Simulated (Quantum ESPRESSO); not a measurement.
# RbBr (Fm-3m): phonons by level of theory, part 2 of 2

How much do the vibrations of RbBr (Fm-3m) move from one level of theory to another?

Quantum ESPRESSO 7.5; DFT LDA, scalar-relativistic, plane waves, PseudoDojo norm-conserving pseudopotentials.

So far, mean static dielectric tensor (ions relaxed, fixed cell): step 6 (modes with the sum rule) 4.85; step 11 (PBE PseudoDojo norm-conserving, cell volume +16.5 %, cutoff 46 …) 5.69.

The database entry behind the starting cell differs from later determinations by our own check (about 0.5 % short), so it need not match the best structure at ambient conditions.

## 15. Self-consistent run for the response, PBEsol, PseudoDojo NC

scf.in reads:

```
 &control
    calculation='scf',
    prefix='x',
    outdir='./tmp',
    pseudo_dir='./pseudo',
    tprnfor=.true.,
    tstress=.true.,
 /
 &system
    ibrav=0,
    nat=2,
    ntyp=2,
    ecutwfc=46.0,
    occupations='fixed',
    nbnd=10,
 /
 &electrons
    conv_thr=1.0d-12,
    mixing_beta=0.7,
    electron_maxstep=100,
 /
ATOMIC_SPECIES
 Rb     85.4678  Rb.upf
 Br     79.9040  Br.upf
CELL_PARAMETERS angstrom
     0.000000000    3.421819395    3.421819395
     3.421819395    0.000000000    3.421819395
     3.421819395    3.421819395    0.000000000
ATOMIC_POSITIONS crystal
 Rb     0.000000000   0.000000000   0.000000000
 Br     0.500000000   0.500000000   0.500000000
K_POINTS automatic
 6 6 6 0 0 0
```

On the command line:

```console
$ OMP_NUM_THREADS=1 mpirun -n 4 pw.x -nk 4 -in scf.in > scf.out
```

The job ended after 7.1 s (4 MPI ranks of Intel Xeon at 2.70GHz, shared host).

Read from the output:

| Property | Result |
| --- | --- |
| pressure | -0.006000 GPa |

## 16. Linear response at Γ, PBEsol, PseudoDojo NC

It starts from a fresh copy of the ground state of step 15.

ph.in reads:

```
phonons
 &inputph
    prefix='x',
    outdir='./tmp',
    fildyn='g.dyn',
    tr2_ph=1.0d-18,
    epsil=.true.,
 /
0.000000000000 0.000000000000 0.000000000000
```

On the command line:

```console
$ OMP_NUM_THREADS=1 mpirun -n 4 ph.x -nk 4 -in ph.in > ph.out
```

The job ended after 57 s (4 MPI ranks).

This step gave:

| Quantity | Value |
| --- | --- |
| miss of the charge sum rule | 0.001450 e |
| largest acoustic frequency at the zone centre before the sum rule | -7.65 cm⁻¹ |
| highest optical zone-centre mode (no LO-TO term) | 85.09 cm⁻¹ |
| lowest optical zone-centre mode | 85.09 cm⁻¹ |
| mean high-frequency dielectric constant | 2.591 |
| largest Born charge in size (third of the trace) | 1.158 e |

Born charge (rows field, columns displacement), before the sum rule (e), principal values of the symmetric part by kind of site:

| atom | atoms with these values | low | middle | high | mean |
| --- | --- | --- | --- | --- | --- |
| Rb1 | 1 | 1.16 | 1.16 | 1.16 | 1.16 |
| Br2 | 1 | -1.16 | -1.16 | -1.16 | -1.16 |

In full for Br2:

```
-1.16  0.00  0.00
 0.00 -1.16  0.00
 0.00  0.00 -1.16
```

The acoustic modes at Γ come out as far as 7.7 cm⁻¹ from zero, where they should vanish, a small numerical error; the Born charges miss their sum rule by 0.0014 e, which is good.

## 17. Modes with the sum rule, PBEsol, PseudoDojo NC

dynmat.in reads:

```
 &input
    fildyn='g.dyn',
    asr='simple',
    fileig='dynmat.eig',
    lperm=.true.,
 /
```

On the command line:

```console
$ dynmat.x -in dynmat.in > dynmat.out
```

It took 0.67 s on 1 thread.

This step gave:

| Property | Result |
| --- | --- |
| highest optical zone-centre mode (no LO-TO term) | 85.43 cm⁻¹ |
| lowest optical zone-centre mode | 85.43 cm⁻¹ |
| mean static dielectric constant | 5.321 |

Unit eigenvectors of the mass-weighted matrix after the sum rule; no LO-TO term. The modes at Γ (shares of kinetic energy by element, %):

```
mode  frequency (cm⁻¹)  symmetry  Rb %  Br %
   1               0.0  acoustic    52    48
   2               0.0  acoustic    52    48
   3               0.0  acoustic    52    48
   4              85.4       T1u    48    52
   5              85.4       T1u    48    52
   6              85.4       T1u    48    52
```

With PBEsol and PseudoDojo NC the highest optical mode lies at 85 cm⁻¹, -14.2 % from the first level, in a cell 8.2 % larger.

## 18. A frozen mode, PBEsol, PseudoDojo NC

frozen.in reads:

```
 &control
    calculation='scf',
    prefix='x',
    outdir='./tmp',
    pseudo_dir='./pseudo',
    tprnfor=.true.,
 /
 &system
    ibrav=0,
    nat=2,
    ntyp=2,
    ecutwfc=46.0,
    occupations='fixed',
    nbnd=10,
 /
 &electrons
    conv_thr=1.0d-11,
    mixing_beta=0.7,
    electron_maxstep=100,
 /
ATOMIC_SPECIES
 Rb     85.4678  Rb.upf
 Br     79.9040  Br.upf
CELL_PARAMETERS angstrom
     0.000000000    3.421819395    3.421819395
     3.421819395    0.000000000    3.421819395
     3.421819395    3.421819395    0.000000000
ATOMIC_POSITIONS crystal
 Rb     0.002049113  -0.002049113  -0.002049113
 Br     0.497808184   0.502191816   0.502191816
K_POINTS automatic
 6 6 6 0 0 0
```

On the command line:

```console
$ OMP_NUM_THREADS=1 mpirun -n 4 pw.x -nk 4 -in frozen.in > frozen.out
```

The job ended after 5.7 s (4 MPI ranks; 22 s of CPU time).

Read from the output:

```
frequency from the forces      : 85.5 cm⁻¹
frequency from linear response : 85.4 cm⁻¹
```

The forces give 85.5 cm⁻¹ against 85.4 cm⁻¹ from linear response after the sum rule and 85.1 cm⁻¹ before it.

## 19. The LO-TO splitting (0 0 1)

dynmat.in reads:

```
 &input
    fildyn='g.dyn',
    asr='simple',
    fileig='dynmat.eig',
    q(1)=0.0,
    q(2)=0.0,
    q(3)=1.0,
 /
```

On the command line:

```console
$ dynmat.x -in dynmat.in > dynmat.out
```

It took 0.71 s on 1 thread.

Read from the output:

| Property | Result |
| --- | --- |
| highest mode moved by the LO-TO term | 122.4 cm⁻¹ |

Zone-centre frequencies as printed; negative means imaginary. Modes:

| mode | frequency (cm⁻¹) |
| --- | --- |
| 1 | 0 |
| 2 | 0 |
| 3 | 0 |
| 4 | 85.43 |
| 5 | 85.43 |
| 6 | 122.4 |

The field moves one mode, from 85 to 122 cm⁻¹; the others stay.

## 20. The ladder

Simple sum rule. Levels:

```
functional                  potentials  ecutwfc (Ry)  k mesh  volume (Å³/atom)  pressure (GPa)  gap (eV)  optical mode 1 (cm⁻¹)  optical mode 2 (cm⁻¹)  optical mode 3 (cm⁻¹)  mean ε∞  CPU time (s)
       LDA  PseudoDojo norm-conserving            44   6x6x6             37.04           -0.04     4.159                  99.53                  99.53                  99.53    2.735         246.2
       PBE  PseudoDojo norm-conserving            46   6x6x6             43.15           -0.02     4.194                  76.21                  76.21                  76.21    2.463         338.2
    PBEsol  PseudoDojo norm-conserving            46   6x6x6             40.07           -0.01     4.224                  85.43                  85.43                  85.43    2.591         254.6
```

## 21. Outcome

- space group after relaxation: Fm-3m
- volume per atom: 37.0 Å³
- gap on the k-mesh: 4.16 eV
- highest optical zone-centre mode (no LO-TO term): 99.5 cm⁻¹
- highest mode moved by the LO-TO term: 132.6 cm⁻¹
- mean high-frequency dielectric constant: 2.73
- largest Born charge in size (third of the trace): 1.14 e
- mean static dielectric constant: 4.85
- imaginary optical modes at the zone centre, first level (no q mesh in this session): none
- highest listed optical mode, LDA with PseudoDojo NC: 99.53 cm⁻¹
- highest listed optical mode, PBE with PseudoDojo NC: 76.21 cm⁻¹
- highest listed optical mode, PBEsol with PseudoDojo NC: 85.43 cm⁻¹

In words: Counted from their means, the levels span 15.2 % in volume and 26.8 % in the highest listed mode. Levels with a larger cell give a softer mode. ε∞ runs from 2.463 to 2.735 over the levels. At the LDA level the optical modes of RbBr (Fm-3m) at the zone centre (no LO-TO term) lie at 100 cm⁻¹. Along the directions run, the highest mode that the macroscopic field moves lies at 133 cm⁻¹. Lattice motion raises the mean dielectric constant from 2.735 to 4.855. The Born charge of Br is -1.143 e against a formal charge of -1, somewhat above it. The Lyddane-Sachs-Teller relation holds: (ωLO/ωTO)² is 1.77 and ε₀/ε∞ is 1.78. These are harmonic frequencies at zero temperature: anharmonic shifts and linewidths and thermal expansion are left out.

[Host names and launcher messages were left out of these logs when they were recorded.]

[Logs are printed without paths, hosts, clocks, repeated set-up lines and the standing remarks that a program may print on its own settings, such as how far it seeks lower states.]

[Hosts, paths, dates, database ids (printed as entryN), source tags and the programs' standing remarks are cut or masked in the printed files.]
